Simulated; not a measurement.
# Charge state −1 of V_Mg-Te_S in MgSc2S4 (Fd-3m), part 2 of 2

Wanted: the geometry of V_Mg-Te_S at charge −1 in MgSc2S4 (Fd-3m), and the states that it brings. We take a cell of 56 host atoms with 1 site emptied and Te put on another atom's site.

Plane-wave PAW DFT, PBEsol and LDA; relaxation and single points of a defect supercell at fixed charge in a uniform background.

So far: Starting point; Relaxation, PBEsol.

## Step 2: Relaxation, PBEsol (continued)

Level of this step: plane-wave PAW DFT, PBEsol; relaxation of all atoms of a defect supercell at fixed charge in a uniform background.

The steps of the relaxation:

```
step  energy less that of the first step (eV)  largest force component (eV/Å)
   1                                   0.0000                          2.5240
   2                                  -1.1796                          0.8413
   3                                  -1.5873                          0.2776
   4                                  -1.6143                          0.2191
   5                                  -1.6585                          0.1836
   6                                  -1.6750                          0.1307
   7                                  -1.6713                          0.1728
   8                                  -1.6863                          0.0273
   9                                  -1.6874                          0.0193
```

Relaxation step 7 was tried and not accepted.

The atoms that moved most (Å, from the sites as typed, ahead of the random displacement, the mean shift of all atoms taken out):

```
atom      dx      dy      dz  length
Te25  -0.274   0.294   0.297   0.500
Sc17  -0.030  -0.041  -0.086   0.099
Sc12  -0.020  -0.084  -0.036   0.094
 Sc9  -0.009   0.013  -0.089   0.090
 Sc8  -0.012  -0.085   0.007   0.087
Sc19   0.084   0.021  -0.002   0.086
Sc15   0.075   0.007   0.015   0.077
Sc16   0.001  -0.068   0.013   0.069
```

The largest force component ends at 0.0193 eV/Å, within the tolerance of 0.02 eV/Å. The energy fell by 1.69 eV, counted from the randomly displaced start.

The atoms nearest to the centre after the run:

```
atom  distance (Å)
Te25         0.716
 S37         3.060
 S53         3.074
 S41         3.099
Sc11         3.429
Sc17         3.461
Sc12         3.463
 S29         3.861
 S28         3.876
```

## Step 3: Levels and charges at this geometry

The relaxed structure is kept and the sampling changed to a 2×2×2 shifted mesh. This run also reports how far each state near the gap is spread, and the spin density at the nuclei.

The sampling is now a 2×2×2 shifted mesh.

qm1_M1.point/input.yaml

```yaml
crystal:
  checkpoint: "../qm1_M1.relax.run"
  host: checkpoint
total_charge: -1
basis:
  ecutwfc: 420
  xc_grid: 2
hamiltonian:
  xc: pbesol
kpoints:
  mp_grid: { grid: [2, 2, 2], shift: [0.5, 0.5, 0.5] }
magnetization:
  spin_polarized: true
  initial_magnetization: 1
  spin_locking: { lock_magnetization: hard }
scf:
  occupations: { method: fermi_dirac, width: 0.01 }
  max_iter: 80
output:
  forces: true
  eigenvalues: true
  charged_corrections:
    epsilon: 6.61
    static_epsilon: 15.67
    defect_position: [0.316541, 0.683459, 0.683459]
  eigenstates: { localisation: true }
  populations: true
  efg: {}
checkpoint:
  read: "../qm1_M1.relax.run"
  write: "../qm1_M1.point.run"
  compress: false
  write_wavefunctions: false
  write_every: 100000
```

Command:

```sh
dft run input.yaml --threads 4 --pin off --max-ram 14131MiB --backend cpu --events-out ev --progress --plain --runs-dir out
```

Numbers of over 12 decimals in the logs are rounded to 6 here.

Output:

```text
[...]
crystal.checkpoint: the structure is that of <dir>, a `relax` run, at its step 9: its result, under pbesol at a charge of -1 e; 55 atoms read, 0 with a starting moment; crystal.structure_sha256 for this input is
Te: output.efg is read without spin–orbit coupling, which moves field gradients at and beside such atoms by some per cent and up to a factor of two; PAW files take it under magnetization.noncollinear and magnetization.spin_orbit
[...]
Crystal: 55 atoms, lattice volume = 1184.527 Å³
Basis set: ecut = 420 eV, 23031 PW (Γ), exchange–correlation on 144×144×144 points (8 copies of the dense FFT grid, shifted against one another)
Bands: 280, of which v1, the nominal top of the filled ones, is band 225 counted from 1 (224 counted from 0)
Symmetry: 1 space group operations
[...]
k-points: 4 of 8 (time reversal used)
[...]
Stability of the state it starts from, as read at its close in the collinear treatment: not read negative (Ritz values of 1 − χ₀K, real part plus size of imaginary part, from 0.88 to 1.1, by its mixing steps under no symmetry); [...]
Starting moments: Σ|m| = 1 μB on 55 of 55 sites; this step starts from the density that it was given
[...]
iter 1 solved again at ethr=8.84e-6 eV; its pass at ethr=3.10e-3 eV (dr2=3.97e-2 eV) is discarded
SCF iter   1: F=—  HF=-81589.735077 eV  |F-HF|=—  |Δ(HF+E_count)|=         —  Δρ=1.19e-3 (↑3.54e-4 ↓1.19e-3)  dr2=3.99e-2  dr2_m=4.02e-3  M=1.000 μB ∫|m|=1.044 μB  β_m=0.30  ethr=8.84e-6  ⟨swp⟩=6.0  Hψ=13871  notcnv=0
[...]
spin=Collinear: Kerker preconditioning applied to the charge; magnetization (m = ρ↑ − ρ↓) channel mixes plain (no charge-response kernel on spin).
SCF iter   2: F=—  HF=-81589.734436 eV  |F-HF|=—  |Δ(HF+E_count)|=   6.40e-4  Δρ=9.03e-4 (↑2.68e-4 ↓9.03e-4)  dr2=2.58e-2  dr2_m=2.32e-3  M=1.000 μB ∫|m|=1.042 μB  β_m=0.65  ethr=8.84e-6  ⟨swp⟩=5.4  Hψ=3054  notcnv=0  defer=3
[...]
SCF iter  11: F=-81589.732926 eV  HF=-81589.732926 eV  |F-HF|=5.06e-9  |Δ(HF+E_count)|=  4.37e-10  Δρ=2.93e-7 (↑2.65e-7 ↓2.93e-7)  dr2=9.50e-9  dr2_m=5.83e-11  M=1.000 μB ∫|m|=1.039 μB  ethr=1.02e-11  ⟨swp⟩=3.0  Hψ=5513  notcnv=0
SCF 1 converged in 11 iterations: F = -81589.732926 eV  dr2 = 9.50e-9
[...]
SCF converged after 11 iterations
[...]
Magnetization: 1.0000 μB (225.0000 up, 224.0000 down)
Absolute magnetization: 1.0437 μB (∫|ρ↑−ρ↓|, with the PAW one-centre terms)
[...]
Per-site moments (μB) at R_I (Å): [(0.00064053, 1.002865), (0.000242021, 1.001764), (0.000144381, 0.999832), [... 52 left out ...]
Free energy (F): -81589.732926 eV
[...]
Internal energy: -81589.729116 eV  (E = F + TS)
E sigma→0 (E₀):  -81589.731021 eV
Entropy (-TS):   -0.003810 eV (-0.069 meV/atom)
Fermi energy:    6.219476 (↑ 6.953897, ↓ 6.219476) eV
[...]
--- Forces (eV/Å), atoms counted from 1 ---
  atom   1  Mg     0.01026607    -0.00008825    -0.00110233
  atom   2  Mg     0.00240972    -0.01226102    -0.02219349
  [... 8 atoms left out ...]
  atom  11  Sc     0.01987038    -0.00635775    -0.02829361
  atom  12  Sc     0.02577434     0.02729022     0.08100614
  [... 4 atoms left out ...]
  atom  17  Sc     0.03924381     0.08363013     0.04658024
  [... 7 atoms left out ...]
  atom  25  Te    -0.04200074    -0.04389197    -0.04924304
  [... 2 atoms left out ...]
  atom  28  S     -0.01205585    -0.07875051     0.02423556
  atom  29  S     -0.01330496     0.03722557    -0.08558340
  [... 7 atoms left out ...]
  atom  37  S     -0.02402305     0.02635332    -0.01544559
  [... 3 atoms left out ...]
  atom  41  S      0.04514838    -0.02206094    -0.03183145
  [... 5 atoms left out ...]
  atom  47  S      0.00741838    -0.03626768     0.00331266
  [... 5 atoms left out ...]
  atom  53  S      0.00618157    -0.03845701     0.03810642
  [... 2 atoms left out ...]
  max |Σ_I F_I| component: 8.18e-6 eV/Å
--- PAW observables at the nuclei: V_zz in 10²¹ V/m², potentials from the cell's mean, atoms counted from 1 ---
  [... 20 lines on atoms farther from the defect left out ...]
  atom  11  Sc V_zz =    +0.594970   η = 0.4494   by run symmetry: allowed
            electrostatic potential = -2365.825043 V   contact ρ = 48427.083714 e/Å³   contact ρ_s (e/Å³): all electrons -0.016751, valence -0.014762
  atom  12  Sc V_zz =    +1.110089   η = 0.2442   by run symmetry: allowed
[...]
atom  17  Sc V_zz =    +1.129256   η = 0.2844   by run symmetry: allowed
[...]
atom  25  Te V_zz =   +32.296764   η = 0.3027   by run symmetry: allowed
[...]
atom  28  S  V_zz =    -2.047704   η = 0.4697   by run symmetry: allowed
[...]
atom  29  S  V_zz =    -2.077030   η = 0.4491   by run symmetry: allowed
[...]
atom  37  S  V_zz =    +1.222799   η = 0.3322   by run symmetry: allowed
[...]
atom  41  S  V_zz =    -0.380115   η = 0.7939   by run symmetry: allowed
[...]
atom  47  S  V_zz =    -1.345623   η = 0.9674   by run symmetry: allowed
[...]
atom  53  S  V_zz =    +0.865132   η = 0.5576   by run symmetry: allowed
[...]
--- Charged-cell corrections in eV (Makov–Payne, q = -1.000 e, ε = 6.610 of the electrons, 15.670 with the ions) ---
[...]
E_corr1          = +0.292086  (monopole, q²α_M/2εL)
  F Makov-Payne    = n/a  (the rows are of the electrons' constant alone; dft place-levels tells what screens the charge)
[...]
--- Band table (eV; the first three rows and the last of 8) ---
[...]
[... further k-points left out ...]
--- Löwdin populations: 55 sites ---
  site symbol       q [e]    m [muB]
     0     Mg      8.5605    -0.0001
     1     Mg      8.5614    -0.0004
  [... 8 atoms left out ...]
    10     Sc     10.2357     0.0039
    11     Sc     10.2424     0.0098
  [... 4 atoms left out ...]
    16     Sc     10.2425     0.0102
  [... 7 atoms left out ...]
    24     Te     16.1961     0.4569
  [... 2 atoms left out ...]
    27      S      6.7138     0.0523
    28      S      6.7134     0.0536
  [... 7 atoms left out ...]
    36      S      6.4739     0.0380
  [... 3 atoms left out ...]
    40      S      6.4698     0.0284
  [... 5 atoms left out ...]
    46      S      6.7129     0.0282
  [... 5 atoms left out ...]
    52      S      6.4708     0.0321
  [... 2 atoms left out ...]
  spilling = 0.004958 (of n_electrons = 449.000000)
```

Run time: 9.1 min. Hardware: 4 threads of AMD EPYC 7571, shared host; peak memory 6.4 GiB.

In the SCF lines HF is the Harris–Foulkes energy and dr2 the Hartree energy of the density residual, in eV; the loop may stop once dr2 is under the threshold and the program's other checks hold. Hψ counts applications of the Hamiltonian.

Under PBEsol at a 2×2×2 shifted mesh the largest force component on this structure is 0.09 eV/Å.

States next to the filling edge at the first k-point, on the run's own zero (eigenstates.tsv). The participation number counts the atoms that a state is spread over, of 55; bands count from 0.

```
spin  band  energy (eV)  occupation  participation  largest share on  share
down   218        5.409        1.00           25.2               S41   0.12
down   219        5.521        1.00           27.1               S37   0.07
down   220        5.683        1.00           27.9               S31   0.07
down   221        5.685        1.00           28.2               S37   0.08
down   222        5.940        1.00            4.7              Te25   0.44
down   223        6.165        1.00            8.0              Te25   0.33
down   224        6.301        0.00            6.2              Te25   0.37
down   225        7.814        0.00           30.5              Sc10   0.07
down   226        7.890        0.00           26.1              Sc22   0.09
down   227        7.901        0.00           27.7              Sc18   0.07
down   228        8.072        0.00           28.8              Sc17   0.07
  up   219        5.502        1.00           28.4               S37   0.06
  up   220        5.630        1.00           26.0              Te25   0.09
  up   221        5.660        1.00           24.7               S41   0.10
  up   222        5.812        1.00            5.4              Te25   0.41
  up   223        6.081        1.00           10.3              Te25   0.28
  up   224        6.083        1.00           10.1              Te25   0.28
  up   225        7.811        0.00           30.8              Sc10   0.07
  up   226        7.883        0.00           26.4              Sc22   0.09
  up   227        7.895        0.00           27.9              Sc18   0.07
  up   228        8.064        0.00           28.4              Sc12   0.07
  up   229        8.116        0.00           29.6              Sc23   0.07
```

Valence electrons by atom (Löwdin), nearest atoms first, with the excess over far atoms of the same element, which can also hold differences between inequivalent host sites (the log counts sites from 0):

```
atom  distance from the centre (Å)  electrons  excess
Te25                          0.72     16.196       -
 S37                          3.06      6.474  -0.239
 S53                          3.07      6.471  -0.242
 S41                          3.10      6.470  -0.243
Sc11                          3.43     10.236   0.039
Sc17                          3.46     10.242   0.046
Sc12                          3.46     10.242   0.045
 S29                          3.86      6.713   0.000
```

The largest moments in the atoms' spheres: Te25 0.26, S29 0.04, S28 0.04, S37 0.03, S53 0.02, S47 0.02 μB.

Contact couplings A = (2/3) μ0 ge μB gN μN ρs / (2S h), for each element's most abundant magnetic isotope:

```
atom  isotope  distance from the centre (Å)  contact spin density (e/Å³)  A (MHz)
Te25    125Te                          0.72                       -0.401     84.6
 S37      33S                          3.06                        0.105      5.3
 S53      33S                          3.07                       0.0726      3.7
 S29      33S                          3.86                       0.0671      3.4
 S28      33S                          3.88                       0.0639      3.3
Sc11     45Sc                          3.43                      -0.0168     -2.7
 S47      33S                          3.94                       0.0310      1.6
 S51      33S                          3.96                       0.0257      1.3
 S33      33S                          4.78                       0.0205      1.0
Sc13     45Sc                          5.08                      0.00622      1.0
```

## Step 4: Single point, LDA

LDA on the same structure is run to see how far the result rests on the functional, though not on the errors that semilocal functionals share; the sampling changes too, to one point at (¼, ¼, ¼), so differences hold both changes.

The sampling is now one point at (¼, ¼, ¼).

qm1_M1.lda/input.yaml

```yaml
crystal:
  checkpoint: "../qm1_M1.relax.run"
  host: checkpoint
total_charge: -1
basis:
  ecutwfc: 420
  xc_grid: 2
hamiltonian:
  xc: lda
kpoints:
  mp_grid: { grid: [1, 1, 1], shift: [0.25, 0.25, 0.25] }
magnetization:
  spin_polarized: true
  initial_magnetization: 1
  spin_locking: { lock_magnetization: hard }
scf:
  occupations: { method: fermi_dirac, width: 0.01 }
  max_iter: 80
output:
  forces: true
  eigenvalues: true
  charged_corrections:
    epsilon: 6.61
    static_epsilon: 15.67
    defect_position: [0.316541, 0.683459, 0.683459]
checkpoint:
  write: "../qm1_M1.lda.run"
  compress: false
  write_wavefunctions: false
  write_every: 100000
```

Output:

```text
[...]
Crystal: 55 atoms, lattice volume = 1184.527 Å³
Basis set: ecut = 420 eV, 23031 PW (Γ), exchange–correlation on 144×144×144 points (8 copies of the dense FFT grid, shifted against one another)
Bands: 280, of which v1, the nominal top of the filled ones, is band 225 counted from 1 (224 counted from 0)
Symmetry: 1 space group operations
[...]
k-points: 1
[...]
Starting moments: Σ|m| = 1 μB on 1 of 55 sites
[...]
SCF iter   1: F=—  HF=-80618.809154 eV  |F-HF|=—  |Δ(HF+E_count)|=         —  Δρ=1.86e-2 (↑1.86e-2 ↓1.84e-2)  dr2=4.27e1  dr2_m=3.38e-2  M=1.000 μB ∫|m|=1.029 μB  β_m=0.30  ethr=3.10e-3  ⟨swp⟩=5.0  Hψ=1766  notcnv=0  defer=14
[...]
atom   2  Mg     0.00104804     0.00548573    -0.00078108
  [... 8 atoms left out ...]
  atom  11  Sc    -0.00292857     0.03014024     0.00495098
  atom  12  Sc    -0.02288596    -0.00304407     0.02899477
  [... 4 atoms left out ...]
  atom  17  Sc    -0.00518242     0.03291538     0.01035676
  [... 7 atoms left out ...]
  atom  25  Te     0.09790301    -0.10982184    -0.11194472
  [... 2 atoms left out ...]
  atom  28  S     -0.04494800    -0.05422438    -0.03185318
  atom  29  S     -0.04517507    -0.02516849    -0.06144561
  [... 7 atoms left out ...]
  atom  37  S     -0.11332503    -0.10779775     0.10687006
  [... 3 atoms left out ...]
  atom  41  S      0.11093042     0.10116801     0.09494331
  [... 5 atoms left out ...]
  atom  47  S      0.05280449    -0.04199520     0.04411836
  [... 5 atoms left out ...]
  atom  53  S     -0.08964811     0.08775971    -0.10469668
  [... 2 atoms left out ...]
  max |Σ_I F_I| component: 3.23e-5 eV/Å
[...]
E_corr1          = +0.292086  (monopole, q²α_M/2εL)
[...]
--- Band table (eV) ---
[...]
[key lines of the parts left out:]
SCF converged after 13 iterations
Magnetization: 1.0000 μB (225.0000 up, 224.0000 down)
Free energy (F): -80609.555634 eV
Fermi energy:    6.056564 (↑ 6.761164, ↓ 6.056554) eV
```

It took 2.6 min on 4 threads; peak memory 3.3 GiB; 10 min of CPU time.

Under LDA at one point at (¼, ¼, ¼) the largest force component on this structure is 0.11 eV/Å, so it isn't at rest in these settings. Filled and empty levels lie 0.09 eV apart, against 0.13 eV under PBEsol at the same k-points.

The largest moments in the atoms' spheres: Te25 0.25, S29 0.06, S28 0.05, S41 0.03, S37 0.03, S33 0.02 μB.

From the caveats of place-levels on the PBEsol run of this state at a 2×2×2 shifted mesh, each cut to its opening words:

- charge −1 (1 μB): it parts from the run at its places by a charge that spreads by about 2.2 Å along one vector (1.8 Å or more is wide), by the spins about the atoms, where the [...]
- charge −1 (1 μB): its alignment with the host at atomic sites is doubtful: the mean over the far sites moves by +0.0591 eV from their farther parts to their nearer, more than [...]

## Step 5: Results

```json
{"charge": "−1", "total moment": "1.00 μB, locked in the input", "energy gained in the first finished relaxation of this state as set up": "1.69 eV, from the randomly displaced start", "largest displacement from the ideal sites (PBEsol)": "0.50 Å", "atoms nearest to the centre (PBEsol)": "Te 0.72, S 3.06, S 3.07, S 3.10, Sc 3.43, Sc 3.46, Sc 3.46 Å", "correction by place-levels, image charge and alignment (PBEsol)": "0.15 eV", "states at the filling edge": "filled in part", "largest moment in an atom's sphere": "0.25 μB on Te25"}
```

In words: At charge −1 the cell relaxes by 1.69 eV from its start (a figure that depends in part on that start) in its first finished relaxation; after the last one (PBEsol) atoms stand up to 0.50 Å from the ideal sites. place-levels (PBEsol) holds charge −1 at 1 μB, and puts (0/−1) at 0.39 eV (no change of the lowest state) and (−1/−2) at 0.63 eV above the valence top, with a gap of 1.46 eV. The energy fell by 1.687 eV from the randomly displaced start; against the sites as typed, Te25 ends farthest off, by 0.50 Å, once the mean shift is taken out. Against a neutral run at the same places, place-levels reads the difference in charge as wide (2.23 Å where it is widest against the cell, wide from 1.83 Å); the carrier so read can be that of either run. Under PBEsol at a 2×2×2 shifted mesh, some levels at the filling edge are filled in part, under a smearing of 0.01 eV. Limits: PBEsol makes the gap too small and tends to spread out bound carriers; spin–orbit coupling, which can matter with heavy atoms, is left out.

[Logs are printed without paths, hosts, clocks, repeated set-up lines and the standing remarks that a program may print on its own settings, such as how far it seeks lower states.]

[Hosts, paths, dates, database ids (printed as entryN), source tags and the programs' standing remarks are cut or masked in the printed files.]

[A defect's name tells the site on which it was built; relaxed atoms can leave that site.]

[For some hosts the program warned that the k-mesh of the response run may be too coarse for force constants and the static dielectric constant; such warnings are not shown here.]
